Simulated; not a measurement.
**The substitutional impurity Sb_C in SiC (F-43m) at charge 0**

Wanted: the geometry of Sb_C at charge 0 in SiC (F-43m), and the states that it brings. We take a cell of 54 host atoms with 1 C taken out and 1 Sb put in.

Calculated with an electronic-structure code; plane-wave PAW DFT, r2SCAN; relaxation and single points of a defect supercell.

Most raw output is cut from this account.

### 1. The starting structure

The cell holds 54 atoms: 27 Si, 26 C and 1 Sb. Its edges and angles: a = 9.242 Å, b = 9.242 Å, c = 9.242 Å, α = 60.0°, β = 60.0°, γ = 60.0°. It derives from SiC (space group F-43m). Nearest the centre at fractional (0.417, 0.417, 0.417): Sb28 at 0.00 Å, Si29 at 1.89 Å, Si33 at 1.89 Å, Si45 at 1.89 Å, Si27 at 1.89 Å, C46 at 3.08 Å, C34 at 3.08 Å, C16 at 3.08 Å.

Structure file:

```xyz
54
Lattice="0.0000 6.5349 6.5349 6.5349 0.0000 6.5349 6.5349 6.5349 0.0000" Properties=species:S:1:pos:R:3 pbc="T T T"
Si    0.0000    0.0000    0.0000
C     1.0891    1.0891    1.0891
Si    2.1783    2.1783    0.0000
C     3.2674    3.2674    1.0891
Si    4.3566    4.3566    0.0000
C     5.4457    5.4457    1.0891
Si    2.1783    0.0000    2.1783
C     3.2674    1.0891    3.2674
Si    4.3566    2.1783    2.1783
C     5.4457    3.2674    3.2674
Si    6.5349    4.3566    2.1783
C     7.6240    5.4457    3.2674
Si    4.3566    0.0000    4.3566
C     5.4457    1.0891    5.4457
Si    6.5349    2.1783    4.3566
C     7.6240    3.2674    5.4457
Si    8.7132    4.3566    4.3566
C     9.8023    5.4457    5.4457
Si    0.0000    2.1783    2.1783
C     1.0891    3.2674    3.2674
Si    2.1783    4.3566    2.1783
C     3.2674    5.4457    3.2674
Si    4.3566    6.5349    2.1783
C     5.4457    7.6240    3.2674
Si    2.1783    2.1783    4.3566
C     3.2674    3.2674    5.4457
Si    4.3566    4.3566    4.3566
Sb    5.4457    5.4457    5.4457
Si    6.5349    6.5349    4.3566
C     7.6240    7.6240    5.4457
Si    4.3566    2.1783    6.5349
C     5.4457    3.2674    7.6240
Si    6.5349    4.3566    6.5349
C     7.6240    5.4457    7.6240
Si    8.7132    6.5349    6.5349
C     9.8023    7.6240    7.6240
Si    0.0000    4.3566    4.3566
C     1.0891    5.4457    5.4457
Si    2.1783    6.5349    4.3566
C     3.2674    7.6240    5.4457
Si    4.3566    8.7132    4.3566
C     5.4457    9.8023    5.4457
Si    2.1783    4.3566    6.5349
C     3.2674    5.4457    7.6240
Si    4.3566    6.5349    6.5349
C     5.4457    7.6240    7.6240
Si    6.5349    8.7132    6.5349
C     7.6240    9.8023    7.6240
Si    4.3566    4.3566    8.7132
C     5.4457    5.4457    9.8023
Si    6.5349    6.5349    8.7132
C     7.6240    7.6240    9.8023
Si    8.7132    8.7132    8.7132
C     9.8023    9.8023    9.8023
```

Screening for the image-charge correction: ε∞ = 7.06, ε0 = 10.43, computed on the host (DFPT, PBEsol, on the r2SCAN cell), and a cell off the functional's own equilibrium shifts the ionic part.

The cell's shortest repeat is 9.2 Å.

The run is spin-polarised, with the moment locked to 1 μB.

### 2. Relaxation, r2SCAN

Random displacements of about 0.05 Å break the site symmetry at the start, so that the relaxation can reach a distorted minimum if there is one. Forces are taken on a 2×2×2 shifted mesh. The electron count is odd, so at least one spin is unpaired; this run locks the moment at 1 μB.

q0_M1.relax/input.yaml

```yaml
crystal:
  lattice:
    - [0.0, 2.17829624, 2.17829624]
    - [2.17829624, 0.0, 2.17829624]
    - [2.17829624, 2.17829624, 0.0]
  atoms:
    - { symbol: Si, position: [0.0, 0.0, 0.0] }
    - { symbol: C, position: [0.25, 0.25, 0.25] }
  supercell: [3, 3, 3]
  defects: [{ substitution: { at: 27, symbol: Sb } }]
basis:
  ecutwfc: 500
  xc_grid: 2
hamiltonian:
  xc: r2scan
  pseudopotentials: { kind: paw, paw: { folder: soft_1 } }
kpoints:
  mp_grid: { grid: [2, 2, 2], shift: [0.5, 0.5, 0.5] }
magnetization:
  spin_polarized: true
  initial_magnetization: 1
  spin_locking: { lock_magnetization: hard }
scf:
  occupations: { method: fixed }
  max_iter: 80
output:
  forces: true
  charged_corrections: { epsilon: 7.06, static_epsilon: 10.43 }
relax:
  f_tol: 0.02
  max_steps: 80
  random_displacement: { amplitude: 0.05, seed: 2904 }
checkpoint:
  write: "../q0_M1.relax.run"
  compress: false
  write_wavefunctions: true
  write_every: 100000
```

The run is started by

```bash
dft run input.yaml --threads 4 --pin off --max-ram 7536MiB --backend cpu --events-out ev --progress --plain --runs-dir out
```

Wall time 7.5 min (4 threads of Intel Xeon Platinum 8259CL at 2.50GHz (Skylake/Cascade Lake), shared host); peak memory 3.4 GiB; 28 min of CPU time.

Step by step:

| step | energy less that of the first step (eV) | largest force component (eV/Å) |
| --- | --- | --- |
| 1 | 0.0000 | 17.6315 |
| 2 | -11.8775 | 7.2429 |
| 3 | -17.0509 | 1.2931 |
| 4 | -17.0436 | 1.3991 |
| 5 | -17.3329 | 0.0587 |
| 6 | -17.3342 | 0.0162 |

Relaxation step 4 was tried and not accepted.

The atoms that moved most (Å, from the sites as typed, ahead of the random displacement, the mean shift of all atoms taken out):

| atom | dx | dy | dz | length |
| --- | --- | --- | --- | --- |
| Si27 | -0.239 | -0.239 | -0.239 | 0.414 |
| Si29 | 0.226 | 0.226 | -0.224 | 0.391 |
| Si45 | -0.224 | 0.226 | 0.226 | 0.390 |
| Si33 | 0.225 | -0.224 | 0.226 | 0.390 |
| C22 | -0.045 | 0.015 | -0.045 | 0.066 |
| C10 | 0.015 | -0.045 | -0.045 | 0.066 |
| C26 | -0.045 | -0.045 | 0.015 | 0.065 |
| C30 | 0.044 | 0.044 | 0.011 | 0.064 |

The largest force component ends at 0.0162 eV/Å, within the tolerance of 0.02 eV/Å. The energy fell by 17.33 eV, counted from the randomly displaced start.

Neighbours of Sb28 at the end:

| atom | distance (Å) |
| --- | --- |
| Si33 | 2.282 |
| Si45 | 2.282 |
| Si29 | 2.282 |
| Si27 | 2.286 |
| C26 | 3.132 |
| C22 | 3.132 |
| C10 | 3.132 |
| C24 | 3.142 |
| C12 | 3.142 |
| C40 | 3.142 |
| C16 | 3.142 |
| C44 | 3.142 |
| C32 | 3.143 |
| C34 | 3.155 |
| C46 | 3.155 |
| C30 | 3.156 |

### 3. Single point on the relaxed structure

This run also reports how far each state near the gap is spread, and the spin density at the nuclei.

q0_M1.point/input.yaml

```yaml
crystal:
  checkpoint: "../q0_M1.relax.run"
  host: checkpoint
basis:
  ecutwfc: 500
  xc_grid: 2
hamiltonian:
  xc: r2scan
  pseudopotentials: { kind: paw, paw: { folder: soft_1 } }
kpoints:
  mp_grid: { grid: [2, 2, 2], shift: [0.5, 0.5, 0.5] }
magnetization:
  spin_polarized: true
  initial_magnetization: 1
  spin_locking: { lock_magnetization: hard }
scf:
  occupations: { method: fixed }
  max_iter: 80
output:
  forces: true
  eigenvalues: true
  charged_corrections:
    epsilon: 7.06
    static_epsilon: 10.43
    defect_position: [0.416667, 0.416667, 0.416667]
  eigenstates: { localisation: true }
  populations: true
  efg: {}
checkpoint:
  read: "../q0_M1.relax.run"
  write: "../q0_M1.point.run"
  compress: false
  write_wavefunctions: false
  write_every: 100000
```

The job ended after 55 s (4 threads; peak memory 2.9 GiB).

From eigenstates.tsv, first k-point; energies on the run's zero. The participation number counts the atoms that a state is spread over, of 54; bands count from 0.

| spin | band | energy (eV) | occupation | participation | largest share on | share |
| --- | --- | --- | --- | --- | --- | --- |
| down | 107 | 9.082 | 1.00 | 36.7 | C42 | 0.05 |
| down | 108 | 9.499 | 1.00 | 30.4 | C6 | 0.05 |
| down | 109 | 9.499 | 1.00 | 30.4 | C14 | 0.05 |
| down | 110 | 9.932 | 1.00 | 11.4 | Sb28 | 0.21 |
| down | 111 | 10.483 | 1.00 | 11.9 | Sb28 | 0.19 |
| down | 112 | 10.484 | 1.00 | 11.9 | Sb28 | 0.19 |
| down | 113 | 12.362 | 0.00 | 42.4 | Si27 | 0.07 |
| down | 114 | 12.602 | 0.00 | 45.3 | Si29 | 0.05 |
| down | 115 | 12.602 | 0.00 | 45.3 | Si3 | 0.05 |
| down | 116 | 13.336 | 0.00 | 46.5 | Si27 | 0.04 |
| down | 117 | 13.435 | 0.00 | 46.5 | Si33 | 0.04 |
| up | 108 | 9.489 | 1.00 | 30.4 | C6 | 0.05 |
| up | 109 | 9.489 | 1.00 | 30.4 | C14 | 0.05 |
| up | 110 | 9.904 | 1.00 | 11.6 | Sb28 | 0.20 |
| up | 111 | 10.469 | 1.00 | 12.1 | Sb28 | 0.19 |
| up | 112 | 10.469 | 1.00 | 12.0 | Sb28 | 0.19 |
| up | 113 | 12.089 | 1.00 | 38.0 | Si27 | 0.08 |
| up | 114 | 12.467 | 0.00 | 42.9 | Si29 | 0.06 |
| up | 115 | 12.468 | 0.00 | 43.0 | Si3 | 0.05 |
| up | 116 | 13.162 | 0.00 | 42.8 | Si27 | 0.06 |
| up | 117 | 13.351 | 0.00 | 45.9 | Si33 | 0.04 |
| up | 118 | 13.351 | 0.00 | 45.9 | Si45 | 0.04 |

Löwdin populations of the atoms near the centre, and their excess over far atoms of the same element, which can also hold differences between inequivalent host sites (the log counts sites from 0):

| atom | distance from the centre (Å) | electrons | excess |
| --- | --- | --- | --- |
| Sb28 | 0.02 | 14.627 | - |
| Si33 | 2.27 | 3.196 | 0.246 |
| Si29 | 2.28 | 3.196 | 0.246 |
| Si45 | 2.28 | 3.196 | 0.246 |
| Si27 | 2.30 | 3.199 | 0.249 |
| C16 | 3.14 | 4.980 | 0.005 |
| C32 | 3.14 | 4.980 | 0.005 |
| C34 | 3.14 | 4.981 | 0.006 |

The atoms' spheres hold 0.19 of the 1 μB, none over 0.02 μB.

Isotropic hyperfine couplings from the contact spin densities (Fermi contact term with core polarisation, no dipolar part), the largest:

| atom | isotope | distance from the centre (Å) | contact spin density (e/Å³) | A (MHz) |
| --- | --- | --- | --- | --- |
| Sb28 | 121Sb | 0.02 | 3.52 | 561.4 |
| Si27 | 29Si | 2.30 | 0.239 | -31.5 |
| C26 | 13C | 3.14 | 0.168 | 28.0 |
| C10 | 13C | 3.14 | 0.168 | 28.0 |
| C22 | 13C | 3.15 | 0.168 | 28.0 |
| C2 | 13C | 5.33 | 0.164 | 27.3 |
| C30 | 13C | 3.14 | 0.162 | 27.0 |
| C34 | 13C | 3.14 | 0.162 | 27.0 |
| C46 | 13C | 3.14 | 0.162 | 27.0 |
| C6 | 13C | 4.36 | 0.148 | 24.6 |

### 4. A twin run

The first relaxation is repeated from another random start, with a change in its input.

q0_M1.try0/input.yaml

```yaml
crystal:
  lattice:
    - [0.0, 2.17829624, 2.17829624]
    - [2.17829624, 0.0, 2.17829624]
    - [2.17829624, 2.17829624, 0.0]
  atoms:
    - { symbol: Si, position: [0.0, 0.0, 0.0] }
    - { symbol: C, position: [0.25, 0.25, 0.25] }
  supercell: [3, 3, 3]
  defects: [{ substitution: { at: 27, symbol: Sb } }]
basis:
  ecutwfc: 500
  xc_grid: 2
hamiltonian:
  xc: r2scan
  pseudopotentials: { kind: paw, paw: { folder: soft_1 } }
kpoints:
  mp_grid: { grid: [2, 2, 2], shift: [0.5, 0.5, 0.5] }
magnetization:
  spin_polarized: true
  initial_magnetization: 1
  spin_locking: { lock_magnetization: hard }
scf:
  occupations: { method: fermi_dirac, width: 0.2 }
  max_iter: 80
output:
  forces: true
  charged_corrections:
    epsilon: 7.06
    static_epsilon: 10.43
    defect_position: [0.416667, 0.416667, 0.416667]
relax:
  f_tol: 0.02
  max_steps: 40
  random_displacement: { amplitude: 0.05, seed: 3003 }
```

The job ended after 7.4 min (4 threads; peak memory 3.1 GiB).

The run converged with other settings, drawn as a test and not checked for convergence; the results below rest on the first set.

What was changed: wide smearing.

Its energy stands 0.081 eV below that of the sound run, in free energy, which holds the smearing's entropy term.

From the caveats of place-levels on the r2SCAN run of this state at a 2×2×2 shifted mesh, each cut to its opening words:

- charge 0 (1 μB): a band-filling correction moves a carrier to the host's band edge, which changes its energy by -0.032 eV
- charge 0 (1 μB): its alignment with the host at atomic sites is doubtful: the mean over the far sites moves by +0.1003 eV from their farther parts to their nearer, more than [...]
- charge 0 (1 μB): flagged: stability check not made

### 5. Results

| Quantity | Value |
| --- | --- |
| charge | 0 |
| total moment | 1.00 μB, locked in the input |
| energy gained in the first finished relaxation of this state as set up | 17.33 eV, from the randomly displaced start |
| largest displacement from the ideal sites | 0.41 Å |
| neighbours of Sb28 | Si 2.28, Si 2.28, Si 2.28, Si 2.29, C 3.13, C 3.13, C 3.13, C 3.14, C 3.14, C 3.14, C 3.14, C 3.14, C 3.14, C 3.16 Å |
| move of Sb28 off its site | 0.02 Å |
| states at the filling edge | highest filled above lowest empty |

What this shows: At charge 0 the cell relaxes by 17.33 eV from its start (a figure that depends in part on that start) in its first finished relaxation; after the last one (r2SCAN) atoms stand up to 0.41 Å from the ideal sites. place-levels (r2SCAN) holds charge 0 at 1 μB, and puts (+1/0) at 1.80 eV (with band filling) (no change of the lowest state) and (0/−1) at 1.77 eV (with band filling) (no change of the lowest state) above the valence top, with a gap of 1.71 eV. The energy fell by 17.334 eV from the randomly displaced start; against the sites as typed, Si27 ends farthest off, by 0.41 Å, once the mean shift is taken out. Under r2SCAN at a 2×2×2 shifted mesh, the highest filled level lies above the lowest empty one, over k-points or spin channels, which fixed occupations don't describe. Under r2SCAN at a 2×2×2 shifted mesh, the place-levels run that reads this state adds a band-filling term of -0.03 eV, which it does where it finds carriers beyond a band edge of the host. Under r2SCAN the spin or a carrier reads as spread out; as far as it is, those hyperfine couplings shrink as the cell grows and aren't those of a centre alone. Limits: r2SCAN makes the gap too small and tends to spread out bound carriers; spin–orbit coupling, which can matter with heavy atoms, is left out.

[Logs are printed without paths, hosts, clocks, repeated set-up lines and the standing remarks that a program may print on its own settings, such as how far it seeks lower states.]

[Hosts, paths, dates, database ids (printed as entryN), source tags and the programs' standing remarks are cut or masked in the printed files.]

[A defect's name tells the site on which it was built; relaxed atoms can leave that site.]

[For some hosts the program warned that the k-mesh of the response run may be too coarse for force constants and the static dielectric constant; such warnings are not shown here.]
